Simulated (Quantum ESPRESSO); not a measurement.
# E(q) of MnPd from supercells

Aim: the energy of flat spin spirals of MnPd that close within a few cells.

Main program and level: Quantum ESPRESSO 7.5; LDA; plane waves with GBRV 1.5 LDA potentials, no spin-orbit coupling, flat spiral in a supercell.

This is a report of a sequence of runs, with most program output left out.

**1. The structure**

It takes space group P4/mmm (No. 123, tetragonal). Conventional cell: a = 2.877 Å, b = 2.877 Å, c = 3.585 Å, α = 90.00°, β = 90.00°, γ = 90.00°. Nearest to Mn lie 8 Pd at 2.71 Å and 4 Mn at 2.88 Å. Nearest to Pd lie 8 Mn at 2.71 Å and 4 Pd at 2.88 Å. Farther neighbours are not listed.

The cell comes from the Crystallography Open Database.

**2. Parallel moments, one cell**

The input, pw.in:

```
&CONTROL
  calculation = 'scf'
  prefix = 'pwscf'
  outdir = './tmp'
  pseudo_dir = './pseudo'
  disk_io = 'nowf'
/
&SYSTEM
  ibrav = 0
  nat = 2
  ntyp = 2
  ecutwfc = 34
  ecutrho = 238
  nbnd = 46
  occupations = 'smearing'
  smearing = 'fd'
  degauss = 0.00999582
  noncolin = .true.
  starting_magnetization(1) = 0.2333
  angle1(1) = 90
  angle2(1) = 0
  starting_magnetization(2) = 0
/
&ELECTRONS
  conv_thr = 2d-08
  electron_maxstep = 150
  mixing_beta = 0.3
/
ATOMIC_SPECIES
Mn     54.9380 mn_lda_v1.5.uspp.F.UPF
Pd    106.4200 pd_lda_v1.4.uspp.F.UPF
CELL_PARAMETERS bohr
   5.4367420605    0.0000000000    0.0000000000
   0.0000000000    5.4367420605    0.0000000000
   0.0000000000    0.0000000000    6.7746681568
ATOMIC_POSITIONS crystal
Mn      0.0000000000    0.0000000000    0.0000000000
Pd      0.5000000000    0.5000000000    0.5000000000
K_POINTS automatic
6 12 6 0 0 0
```

Launch:

```
> OMP_NUM_THREADS=1 mpirun -n 4 pw.x -nk 4 -in pw.in > pw.out
```

Run time: 50 s. Hardware: 4 MPI ranks of Arm Neoverse V1, shared host; peak memory 0.41 GiB.

Spin moment in the atom's sphere by atom:

```tsv
atom	x (μB)	y (μB)	z (μB)	size
Mn1	3.75	0.00	0.00	3.75
Pd2	0.36	0.00	0.00	0.36
```

Numbers from this step:

- smearing term TS: 0.08310 eV
- magnetization: 4.247, 0, 0 μB
- absolute magnetization: 4.29 μB
- final state: ferromagnetic

**3. One turn in 2 cells along the input cell's b**

Neighbouring cells are turned by 180° in the xy plane; the cell holds 4 atoms.

The input, pw.in:

```
&CONTROL
  calculation = 'scf'
  prefix = 'pwscf'
  outdir = './tmp'
  pseudo_dir = './pseudo'
  disk_io = 'nowf'
/
&SYSTEM
  ibrav = 0
  nat = 4
  ntyp = 4
  ecutwfc = 34
  ecutrho = 238
  nbnd = 82
  occupations = 'smearing'
  smearing = 'fd'
  degauss = 0.00999582
  noncolin = .true.
  starting_magnetization(1) = 0.2333
  angle1(1) = 90
  angle2(1) = 0
  starting_magnetization(2) = 0.2333
  angle1(2) = 90
  angle2(2) = 180
  starting_magnetization(3) = 0
  starting_magnetization(4) = 0
/
&ELECTRONS
  conv_thr = 4d-08
  electron_maxstep = 150
  mixing_beta = 0.3
/
ATOMIC_SPECIES
Mn1    54.9380 mn_lda_v1.5.uspp.F.UPF
Mn2    54.9380 mn_lda_v1.5.uspp.F.UPF
Pd1   106.4200 pd_lda_v1.4.uspp.F.UPF
Pd2   106.4200 pd_lda_v1.4.uspp.F.UPF
CELL_PARAMETERS bohr
   5.4367420605    0.0000000000    0.0000000000
   0.0000000000   10.8734841211    0.0000000000
   0.0000000000    0.0000000000    6.7746681568
ATOMIC_POSITIONS crystal
Mn1     0.0000000000    0.0000000000    0.0000000000
Mn2     0.0000000000    0.5000000000    0.0000000000
Pd1     0.5000000000    0.2500000000    0.5000000000
Pd2     0.5000000000    0.7500000000    0.5000000000
K_POINTS automatic
6 6 6 0 0 0
```

It took 2.4 min on 4 MPI ranks; peak memory 0.71 GiB; 9.7 min of CPU time.

Spin moment in the atom's sphere by atom:

```tsv
atom	x (μB)	y (μB)	z (μB)	size
Mn1	3.70	0.00	0.00	3.70
Mn2	-3.70	0.00	0.00	3.70
Pd3	0.00	0.00	0.00	0.00
Pd4	0.00	0.00	0.00	0.00
```

Numbers from this step:

- smearing term TS: 0.1294 eV
- magnetization: 0, 0, 0 μB
- absolute magnetization: 7.913 μB
- final state: antiferromagnetic

**4. One turn in 3 cells along the input cell's b**

Neighbouring cells are turned by 120° in the xy plane; the cell holds 6 atoms.

The input, pw.in:

```
&CONTROL
  calculation = 'scf'
  prefix = 'pwscf'
  outdir = './tmp'
  pseudo_dir = './pseudo'
  disk_io = 'nowf'
/
&SYSTEM
  ibrav = 0
  nat = 6
  ntyp = 6
  ecutwfc = 34
  ecutrho = 238
  nbnd = 118
  occupations = 'smearing'
  smearing = 'fd'
  degauss = 0.00999582
  noncolin = .true.
  starting_magnetization(1) = 0.2333
  angle1(1) = 90
  angle2(1) = 0
  starting_magnetization(2) = 0.2333
  angle1(2) = 90
  angle2(2) = 120
  starting_magnetization(3) = 0.2333
  angle1(3) = 90
  angle2(3) = -120
  starting_magnetization(4) = 0
  starting_magnetization(5) = 0
  starting_magnetization(6) = 0
/
&ELECTRONS
  conv_thr = 6d-08
  electron_maxstep = 150
  mixing_beta = 0.3
/
ATOMIC_SPECIES
Mn1    54.9380 mn_lda_v1.5.uspp.F.UPF
Mn2    54.9380 mn_lda_v1.5.uspp.F.UPF
Mn3    54.9380 mn_lda_v1.5.uspp.F.UPF
Pd1   106.4200 pd_lda_v1.4.uspp.F.UPF
Pd2   106.4200 pd_lda_v1.4.uspp.F.UPF
Pd3   106.4200 pd_lda_v1.4.uspp.F.UPF
CELL_PARAMETERS bohr
   5.4367420605    0.0000000000    0.0000000000
   0.0000000000   16.3102261816    0.0000000000
   0.0000000000    0.0000000000    6.7746681568
ATOMIC_POSITIONS crystal
Mn1     0.0000000000    0.0000000000    0.0000000000
Mn2     0.0000000000    0.3333333333    0.0000000000
Mn3     0.0000000000    0.6666666667    0.0000000000
Pd1     0.5000000000    0.1666666667    0.5000000000
Pd2     0.5000000000    0.5000000000    0.5000000000
Pd3     0.5000000000    0.8333333333    0.5000000000
K_POINTS automatic
6 4 6 0 0 0
```

Elapsed: 5.9 min, on 4 MPI ranks; peak memory 1.2 GiB.

Spin moment in the atom's sphere by atom:

```tsv
atom	x (μB)	y (μB)	z (μB)	size
Mn1	3.72	0.00	0.00	3.72
Mn2	-1.86	3.22	0.00	3.72
Mn3	-1.86	-3.22	0.00	3.72
Pd4	0.07	0.12	0.00	0.14
Pd5	-0.14	0.00	0.00	0.14
Pd6	0.07	-0.12	0.00	0.14
```

Read from the output:

```
smearing term TS       : 0.2169 eV
magnetization          : -0.001, 0, 0 μB
absolute magnetization : 12.22 μB
final state            : non-collinear
```

Valence density in the bc plane at fractional x = 0.000, with atoms of Mn within 0.2 Å of it. It is the smooth field of the valence electrons, not physical close to the nuclei.

Ten steps, logarithmic in the rise over the least value, from '_' (0 e/Å³) to '@' (16 e/Å³), each cell a mean:
```
@@##--____::**@@@@##--____::**@@@@##--____::**@@
++--..____..::++++--..____..::++++--..____..::++
....__________......__________......__________..
______....____________....____________....______
______....____________....____________....______
________________________________________________
::....______..::::....______..::::....______..::
%%++::____..==##%%++::____..==##%%++::____..==##
@@%%--____::##@@@@%%--____::##@@@@%%--____::##@@
```
Columns run along b (8.6 Å), rows up along c (3.6 Å). Atoms in or near the plane, at fractional coordinates: Mn at (0.00, 0.00), Mn at (0.33, 0.00), Mn at (0.67, 0.00).

**5. One turn in 4 cells along the input cell's b**

Neighbouring cells are turned by 90° in the xy plane; the cell holds 8 atoms.

The input, pw.in:

```
&CONTROL
  calculation = 'scf'
  prefix = 'pwscf'
  outdir = './tmp'
  pseudo_dir = './pseudo'
  disk_io = 'nowf'
/
&SYSTEM
  ibrav = 0
  nat = 8
  ntyp = 8
  ecutwfc = 34
  ecutrho = 238
  nbnd = 154
  occupations = 'smearing'
  smearing = 'fd'
  degauss = 0.00999582
  noncolin = .true.
  starting_magnetization(1) = 0.2333
  angle1(1) = 90
  angle2(1) = 0
  starting_magnetization(2) = 0.2333
  angle1(2) = 90
  angle2(2) = 90
  starting_magnetization(3) = 0.2333
  angle1(3) = 90
  angle2(3) = 180
  starting_magnetization(4) = 0.2333
  angle1(4) = 90
  angle2(4) = -90
  starting_magnetization(5) = 0
  starting_magnetization(6) = 0
  starting_magnetization(7) = 0
  starting_magnetization(8) = 0
/
&ELECTRONS
  conv_thr = 8d-08
  electron_maxstep = 150
  mixing_beta = 0.3
/
ATOMIC_SPECIES
Mn1    54.9380 mn_lda_v1.5.uspp.F.UPF
Mn2    54.9380 mn_lda_v1.5.uspp.F.UPF
Mn3    54.9380 mn_lda_v1.5.uspp.F.UPF
Mn4    54.9380 mn_lda_v1.5.uspp.F.UPF
Pd1   106.4200 pd_lda_v1.4.uspp.F.UPF
Pd2   106.4200 pd_lda_v1.4.uspp.F.UPF
Pd3   106.4200 pd_lda_v1.4.uspp.F.UPF
Pd4   106.4200 pd_lda_v1.4.uspp.F.UPF
CELL_PARAMETERS bohr
   5.4367420605    0.0000000000    0.0000000000
   0.0000000000   21.7469682422    0.0000000000
   0.0000000000    0.0000000000    6.7746681568
ATOMIC_POSITIONS crystal
Mn1     0.0000000000    0.0000000000    0.0000000000
Mn2     0.0000000000    0.2500000000    0.0000000000
Mn3     0.0000000000    0.5000000000    0.0000000000
Mn4     0.0000000000    0.7500000000    0.0000000000
Pd1     0.5000000000    0.1250000000    0.5000000000
Pd2     0.5000000000    0.3750000000    0.5000000000
Pd3     0.5000000000    0.6250000000    0.5000000000
Pd4     0.5000000000    0.8750000000    0.5000000000
K_POINTS automatic
6 3 6 0 0 0
```

The job ended after 12 min (4 MPI ranks; peak memory 1.6 GiB; 47 min of CPU time).

Read from the output:

| Item | Value |
| --- | --- |
| smearing term TS | 0.3106 eV |
| magnetization | -0.001, 0, 0 μB |
| absolute magnetization | 16.58 μB |
| final state | non-collinear |
| largest moment | 3.726 μB |

**6. What a mistake does**

One input was spoiled on purpose, to see how the program answers.

The input, pw.in:

```
&CONTROL
  calculation = 'scf'
  prefix = 'pwscf'
  outdir = './tmp'
  pseudo_dir = './pseudo'
  disk_io = 'nowf'
/
&SYSTEM
  ibrav = 0
  nat = 2
  ntyp = 2
  ecutwfc = 34
  ecutrho = 238
  nbnd = 24
  occupations = 'smearing'
  smearing = 'fd'
  degauss = 0.00999582
  nspin = 2
  starting_magnetization(1) = 0.2333
  starting_magnetization(2) = 0
&ELECTRONS
  conv_thr = 2d-08
  electron_maxstep = 50
  mixing_beta = 0.3
/
ATOMIC_SPECIES
Mn     54.9380 mn_lda_v1.5.uspp.F.UPF
Pd    106.4200 pd_lda_v1.4.uspp.F.UPF
CELL_PARAMETERS angstrom
   2.8770000000    0.0000000000    0.0000000000
   0.0000000000    2.8770000000    0.0000000000
   0.0000000000    0.0000000000    3.5850000000
ATOMIC_POSITIONS crystal
Mn      0.0000000000    0.0000000000    0.0000000000
Pd      0.5000000000    0.5000000000    0.5000000000
K_POINTS automatic
6 6 6 0 0 0
```

The job ended after 0.49 s (4 MPI ranks; peak memory 0.05 GiB).

The input was rejected at the start.

The program's message: “read_namelists (1): bad line in namelist &system: "&ELECTRONS" (error could be in the previous line)”

The fault put into the input: a namelist without its slash.

**7. E(q)**

Spirals:

```tsv
q along the reciprocal vector	energy less that at q = 0 (meV a seeded atom)	largest site moment (μB)	typed angles kept	CPU time (s)
0	0	3.752	yes	199.8
0.25	-63.65	3.726	yes	2825
0.3333	-96.23	3.716	yes	1427
0.5	-128	3.705	yes	581.8
```

Energy less that at q = 0, self-consistent against path:

```tsv
path (Å⁻¹)	energy less that at q = 0, self-consistent (meV a seeded atom)
0.000	0
0.546	-63.6
0.728	-96.2
1.092	-128
```

**8. What came out**

* lowest point: q = 0.5 along b*, -128 meV a seeded atom
* highest point: q = 0, 0 meV a seeded atom

The state at q = 0.5 lies 128 meV a seeded atom under the parallel one, with neighbouring cells opposed. The moment changes by 1.3 % between the spirals. The cell of 4 repeats took 14 times the CPU time of the single cell, though its mesh is shorter in proportion. Here b and b* are vectors of the cell in the input, which need not be the conventional cell, and only this direction was probed. The mesh is coarse, so differences of some ten meV can be noise in a metal. Energies are free energies at an electronic temperature of 1580 K, which lowers moments and differences where the moments are itinerant. The cutoff lies under the 40 Ry that these files are usually run at.

[Logs and program files are shortened in this print: banners, set-up blocks, solver, clock and traceback lines can be left out without a mark of their own.]

[Logs are printed without paths, hosts, clocks, repeated set-up lines and the standing remarks that a program may print on its own settings, such as how far it seeks lower states.]

[Hosts, paths, dates, database ids (printed as entryN), source tags and the programs' standing remarks are cut or masked in the printed files.]

[Where a cell is said to come from a database of computed structures, the database is the Materials Project.]
